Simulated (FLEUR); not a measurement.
## VSe2: parallel and opposed starts

A self-consistent run ends on one state, which hangs on the start. Several orders of VSe2 are started in FLEUR and their energies compared.

Main program and level: FLEUR MaX-R8.1; PBE with U = 3.2 eV on V d; all-electron FLAPW, Dirac cores, scalar-relativistic bands.

**1. Set-up**

Symmetry: P-3m1, No. 164, trigonal system. Conventional cell: a = 3.356 Å, b = 3.356 Å, c = 6.104 Å, α = 90.00°, β = 90.00°, γ = 120.00°. Nearest to V lie 6 Se at 2.43 Å. Nearest to Se lie 3 V at 2.43 Å. Farther neighbours and most contacts between anions are not listed.

The cell comes from a database of computed structures and need not be the stable phase.

**2. Run 1 (ferro +)**

The parallel start comes first: it shows whether parallel moments hold. A Hubbard U acts on the open shell, since semilocal functionals spread its electrons too much.

inpgen writes inp.xml from crystal.txt; cutoffs, mixing, functional, smearing and local orbitals are then set in the file. The k list default-1 (kpts.xml, not shown) is a Γ-centred 8×8×4 mesh; where the ranks do not divide the number of points, some are split in two of half the weight.

The input, inp.xml:

```
<?xml version="1.0" encoding="UTF-8" standalone="no"?>
<fleurInput fleurInputVersion="0.39">
   <comment>
      VSe2
   </comment>
   <calculationSetup>
      <cutoffs Kmax="3.66" Gmax="11.0" GmaxXC="11.0" numbands="0"/>
      <scfLoop itmax="120" minDistance="0.0001" maxIterBroyd="15" imix="Anderson" alpha="0.05" precondParam="0.0" spinf="2.0" sdNocoIR="T"/>
      <coreElectrons ctail="T" frcor="F" kcrel="0" coretail_lmax="0"/>
      <xcFunctional name="pbe" relativisticCorrections="F"/>
      <magnetism jspins="2"/>
      <soc l_soc="F" theta="0.0" phi="0.0" spav="F"/>
      <expertModes spex="0" secvar="F"/>
      <geometryOptimization l_f="F" forcealpha="1.0" forcemix="BFGS" epsdisp="0.00001" epsforce="0.00001"/>
      <ldaU l_linMix="F" mixParam="0.05" spinf="1.0"/>
   </calculationSetup>
   <cell>
      <bzIntegration valenceElectrons="45.0" mode="hist" fermiSmearingEnergy="0.00183747">
         <kPointListSelection listName="default-1"/>
         <xi:include xmlns:xi="http://www.w3.org/2001/XInclude" href="kpts.xml"> </xi:include>
      </bzIntegration>
      <xi:include xmlns:xi="http://www.w3.org/2001/XInclude" href="sym.xml"> </xi:include>
      <bulkLattice scale="1.0">
         <bravaisMatrix>
            <row-1>    6.3419205958387366     0.0000000645908389     0.0000000000000000</row-1>
            <row-2>   -3.1709603538552615     5.4922643124802200     0.0000000000000000</row-2>
            <row-3>    0.0000000000000000     0.0000000000000000    11.5348882645583988</row-3>
         </bravaisMatrix>
      </bulkLattice>
   </cell>
   <atomSpecies>
      <species name="Vanadium (2.001" element="V" atomicNumber="23">
         <mtSphere radius="2.24" gridPoints="741" logIncrement="0.016"/>
         <atomicCutoffs lmax="8" lnonsphr="6"/>
         <electronConfig flipSpins="F">
            <coreConfig>(1s1/2) (2s1/2) (2p1/2) (2p3/2)</coreConfig>
            <valenceConfig>(3s1/2) (3p1/2) (3p3/2) (4s1/2) (3d3/2) (3d5/2)</valenceConfig>
            <stateOccupation state="(3d3/2)" spinUp="0.7005" spinDown="0.4995"/>
            <stateOccupation state="(3d5/2)" spinUp="1.8" spinDown="0.0"/>
         </electronConfig>
         <energyParameters s="4" p="4" d="3" f="4"/>
         <ldaU l="2" U="3.2" J="0.0" l_amf="F"/>
         <lo type="SCLO" l="0" n="3" eDeriv="0"/>
         <lo type="SCLO" l="1" n="3" eDeriv="0"/>
      </species>
      <species name="Selenium (Se)" element="Se" atomicNumber="34">
         <mtSphere radius="2.24" gridPoints="741" logIncrement="0.017"/>
         <atomicCutoffs lmax="8" lnonsphr="6"/>
         <electronConfig flipSpins="F">
            <coreConfig>(1s1/2) (2s1/2) (2p1/2) (2p3/2) (3s1/2) (3p1/2) (3p3/2)</coreConfig>
            <valenceConfig>(4s1/2) (3d3/2) (3d5/2) (4p1/2) (4p3/2)</valenceConfig>
            <stateOccupation state="(4p1/2)" spinUp="0.666667" spinDown="0.666667"/>
            <stateOccupation state="(4p3/2)" spinUp="1.333333" spinDown="1.333333"/>
         </electronConfig>
         <energyParameters s="4" p="4" d="3" f="4"/>
      </species>
   </atomSpecies>
   <atomGroups>
      <atomGroup species="Vanadium (2.001">
         <relPos label="                   1">.0000000000 .0000000000 .0000000000</relPos>
         <force calculate="T" relaxXYZ="TTT"/>
      </atomGroup>
      <atomGroup species="Selenium (Se)">
         <relPos label="                   2">-1.000/3.000 1.000/3.000 -.2412709400</relPos>
         <relPos label="                   3">1.000/3.000 -1.000/3.000 .2412709400</relPos>
         <force calculate="T" relaxXYZ="TTT"/>
      </atomGroup>
   </atomGroups>
   <output dos="F" band="F" slice="F">
      <bandDOS minEnergy="-.5*Htr" maxEnergy="0.5*Htr" sigma="0.015" storeEVData="T"/>
      <plotting iplot="0" polar="F">
         <plot TwoD="T" vec1="  1.0  0.0  0.0" vec2="  0.0  1.0  0.0" vec3="  0.0  0.0  1.0" zero="  0.0  0.0  0.0" file="plot"/>
      </plotting>
      <moessbauerParams electricFieldGradient="F" isomerShift="F" coreHyperfine="F" valenceHyperfine="F"/>
   </output>
</fleurInput>
```

The input, crystal.txt:

```
VSe2
&input film=F cartesian=F /
3.35599985272  0.00000003418  0.00000000000
-1.67799995596  2.90638111046  0.00000000000
0.00000000000  0.00000000000  6.10400000000
1.8897261246
1.0 1.0 1.0

3
23 0.00000000000  0.00000000000  0.00000000000 : 2.001
34 0.66666666667  0.33333333333  0.75872906000
34 0.33333333333  0.66666666667  0.24127094000

&kpt div1=8 div2=8 div3=4 gamma=T /
```

The run is started by

```
OMP_NUM_THREADS=1 inpgen -f crystal.txt > inpgen.log  # inp.xml is then edited as shown
OMP_NUM_THREADS=1 mpirun -n 4 fleur_MPI > fleur.log
```

Output:

```text
Welcome to FLEUR        (www.flapw.de)
      MaX-Release 8.1          (www.max-centre.eu)

 ========== k-point set info ==========
 Selected k-point list: default-1
 k-point list type: mesh
 0 x 0 x 0
 Number of k points: 36

 ------------Calculation Setup---------------------------
 Number of MPI-tasks      :            4
 Number of PE/node        :            4
 Number of OMP-threads    :            1
 k-points in parallel     :            4
 pe's per k-point         :            1
 No of k-point loops      :            9
 Eigenvalue solver        :       lapack
 Number of basis functions:          361
 Approximate size of matrices (H+S) per k-point:         0.002 GB
 --------------------------------------------------------
 no density matrix found ... skipping LDA+U
 Reset of history
 Iteration:     1   Distance:       6.40569512 me/bohr^3
 Iteration:     2   Distance:       5.88607335 me/bohr^3
 Iteration:     3   Distance:       5.68573869 me/bohr^3
 Iteration:     4   Distance:       2.30566119 me/bohr^3
 Iteration:     5   Distance:       2.32052122 me/bohr^3
 Iteration:     6   Distance:       1.85793340 me/bohr^3
 Iteration:     7   Distance:       0.50693595 me/bohr^3
 Iteration:     8   Distance:       0.46662185 me/bohr^3
 Iteration:     9   Distance:       0.34275942 me/bohr^3
 Iteration:    10   Distance:       0.36333659 me/bohr^3
 Iteration:    11   Distance:       0.56965038 me/bohr^3
 Iteration:    12   Distance:       0.53259922 me/bohr^3
 Iteration:    13   Distance:       0.46842340 me/bohr^3
 Iteration:    14   Distance:       0.09168283 me/bohr^3
 Iteration:    15   Distance:       0.07941711 me/bohr^3
 Iteration:    16   Distance:       0.03858450 me/bohr^3
 Iteration:    17   Distance:       0.03432855 me/bohr^3
 Iteration:    18   Distance:       0.02798395 me/bohr^3
 Iteration:    19   Distance:       0.02498105 me/bohr^3
 Iteration:    20   Distance:       0.03008122 me/bohr^3
 Iteration:    21   Distance:       0.03178982 me/bohr^3
 Iteration:    22   Distance:       0.03272707 me/bohr^3
 Iteration:    23   Distance:       0.01435331 me/bohr^3
 Iteration:    24   Distance:       0.00561776 me/bohr^3
 Iteration:    25   Distance:       0.00338829 me/bohr^3
 Iteration:    26   Distance:       0.00134609 me/bohr^3
 Iteration:    27   Distance:       0.00136341 me/bohr^3
 Iteration:    28   Distance:       0.00074883 me/bohr^3
 Iteration:    29   Distance:       0.00036461 me/bohr^3
 Iteration:    30   Distance:       0.00008486 me/bohr^3

 ********************************************************************
 Run finished successfully
 Stop message:
   all done
 ********************************************************************

--- out.xml (last complete iteration) ---
<iteration numberForCurrentRun="   30" overallNumber="   30">
         [... left out ...]
         <bandgap value="0.0526316009" units="eV"/>
         <sumValenceSingleParticleEnergies value="-39.7473829309" units="Htr"/>
         <FermiEnergy value="0.2652336963" units="Htr"/>
         <valenceDensity>
            <mtCharges spin="1">
               <mtCharge atomType="1" total="6.3611913" s="1.1094097" p="3.1020872" d="2.1331641" f="0.0139568"/>
               <mtCharge atomType="2" total="6.9633413" s="0.7651729" p="1.1848479" d="5.0051616" f="0.0064889"/>
            </mtCharges>
            <mtCharges spin="2">
               <mtCharge atomType="1" total="4.9470316" s="1.0944817" p="3.0994394" d="0.7335630" f="0.0163834"/>
               <mtCharge atomType="2" total="7.1435583" s="0.7660749" p="1.3715902" d="5.0017443" f="0.0032259"/>
            </mtCharges>
            <spinDependentCharge spin="1" total="23.0589428" interstitial="2.7710688" mtSpheres="20.2878740"/>
            <spinDependentCharge spin="2" total="21.9410572" interstitial="2.7069090" mtSpheres="19.2341482"/>
            <totalCharge value="45.0000000000"/>
         </valenceDensity>
         [... left out ...]
         <allElectronCharges>
            <spinDependentCharge spin="1" total="46.0589428" interstitial="2.7712315" mtSpheres="43.2877113"/>
            <spinDependentCharge spin="2" total="44.9410572" interstitial="2.7070733" mtSpheres="42.2339839"/>
            <totalCharge value="90.9999999857"/>
         </allElectronCharges>
         <magneticMomentsInMTSpheres units="muBohr">
            <globalMagMoment atomType="1" vec="0.00000   0.00000   1.41416"/>
            <localMagMoment atomType="1" vec="0.00000   0.00000   1.41416"/>
            <globalMagMoment atomType="2" vec="0.00000   0.00000  -0.18022"/>
            <localMagMoment atomType="2" vec="0.00000   0.00000  -0.18022"/>
         </magneticMomentsInMTSpheres>
         <moessbauerParams unitsHFF="kG" unitsIS="e/bohr^3" unitsEFG="Htr/bohr^2">
         </moessbauerParams>
         <totalEnergy value="    -5809.7087693373" units="Htr">
            <sumOfEigenvalues value="    -3363.6989095729">
               <coreElectrons value="-3323.9515266420"/>
               <valenceElectrons value="-39.7473829309"/>
            </sumOfEigenvalues>
            <densityCoulombPotentialIntegral value="-9012.1207665801"/>
            <densityEffectivePotentialIntegral value="-9300.3049557675"/>
            <chargeDenXCDenIntegral value="-221.6167858151"/>
            <FockExchangeEnergyValence value="0.0000000000"/>
            <FockExchangeEnergyCore value="0.0000000000"/>
            <atomTypeDependentContributions atomType="1">
               <electronNucleiInteractionDifferentMTs value="1125.2627441988"/>
               <MadelungTerm value="-10.1279739175"/>
            </atomTypeDependentContributions>
            <atomTypeDependentContributions atomType="2">
               <electronNucleiInteractionDifferentMTs value="5847.9686296402"/>
               <MadelungTerm value="-35.3424965934"/>
            </atomTypeDependentContributions>
            <dftUCorrection value="-0.0641979231"/>
            <tkbTimesEntropy value="0.0004707933"/>
            <freeEnergy value="-5809.7092401306"/>
            <extrapolationTo0K value="-5809.7090047339"/>
         </totalEnergy>
         <ldaUDensityMatrix>
            <densityMatrixFor spin="1" atomType="1" uIndex="1" l="2" U="3.20000000" J="0.00000000">
               (+0.36989,+0.00000) (+0.00000,+0.00000) (+0.00000,+0.00000) (+0.00000,-0.06525) (+0.00000,+0.00000)
               (+0.00000,+0.00000) (+0.45201,+0.00000) (+0.00000,+0.00000) (+0.00000,+0.00000) (+0.00000,+0.06525)
               (+0.00000,+0.00000) (+0.00000,+0.00000) (+0.48936,+0.00000) (+0.00000,+0.00000) (+0.00000,+0.00000)
               (+0.00000,+0.06525) (+0.00000,+0.00000) (+0.00000,+0.00000) (+0.45201,+0.00000) (+0.00000,+0.00000)
               (+0.00000,+0.00000) (+0.00000,-0.06525) (+0.00000,+0.00000) (+0.00000,+0.00000) (+0.36989,+0.00000)
            </densityMatrixFor>
            <densityMatrixFor spin="2" atomType="1" uIndex="1" l="2" U="3.20000000" J="0.00000000">
               (+0.13719,+0.00000) (+0.00000,+0.00000) (+0.00000,+0.00000) (+0.00000,+0.08898) (+0.00000,+0.00000)
               (+0.00000,+0.00000) (+0.20043,+0.00000) (+0.00000,+0.00000) (+0.00000,+0.00000) (+0.00000,-0.08898)
               (+0.00000,+0.00000) (+0.00000,+0.00000) (+0.05833,+0.00000) (+0.00000,+0.00000) (+0.00000,+0.00000)
               (+0.00000,-0.08898) (+0.00000,+0.00000) (+0.00000,+0.00000) (+0.20043,+0.00000) (+0.00000,+0.00000)
               (+0.00000,+0.00000) (+0.00000,+0.08898) (+0.00000,+0.00000) (+0.00000,+0.00000) (+0.13719,+0.00000)
            </densityMatrixFor>
         </ldaUDensityMatrix>
         <ldaUDensityMatrixConvergence>
            <distance spin="1" distance="0.000008"/>
            <distance spin="2" distance="0.000002"/>
         </ldaUDensityMatrixConvergence>
         <densityConvergence units="me/bohr^3">
            <chargeDensity spin="1" distance="0.0000784242"/>
            <chargeDensity spin="2" distance="0.0000274284"/>
            <overallChargeDensity distance="0.0000812656"/>
            <spinDensity distance="0.0000848602"/>
         </densityConvergence>
      </iteration>
```

The job ended after 41 s (4 MPI ranks of Intel Xeon Platinum 8259CL at 2.50GHz (Skylake/Cascade Lake), shared host; peak memory 0.26 GiB).

Spin moment in the muffin-tin sphere by atom:

| atom | spin moment in the muffin-tin sphere (μB) |
| --- | --- |
| V1 | 1.41 |
| Se2 | -0.18 |
| Se3 | -0.18 |

This step gave:

| Quantity | Value |
| --- | --- |
| free energy | -158090.2421 eV |
| program's band gap on this mesh (in a metal only a level spacing) | 0.05263 eV |
| magnetization | 1.118 μB |
| final state | ferromagnetic, with opposed induced moments |

After 30 cycles the largest moment stands at 1.41 μB.

(Continued in part 2 of 3.)

[Logs and program files are shortened in this print: banners, set-up blocks, solver, clock and traceback lines can be left out without a mark of their own.]

[Logs are printed without paths, hosts, clocks, repeated set-up lines and the standing remarks that a program may print on its own settings, such as how far it seeks lower states.]

[Hosts, paths, dates, database ids (printed as entryN), source tags and the programs' standing remarks are cut or masked in the printed files.]

[Where a cell is said to come from a database of computed structures, the database is the Materials Project.]
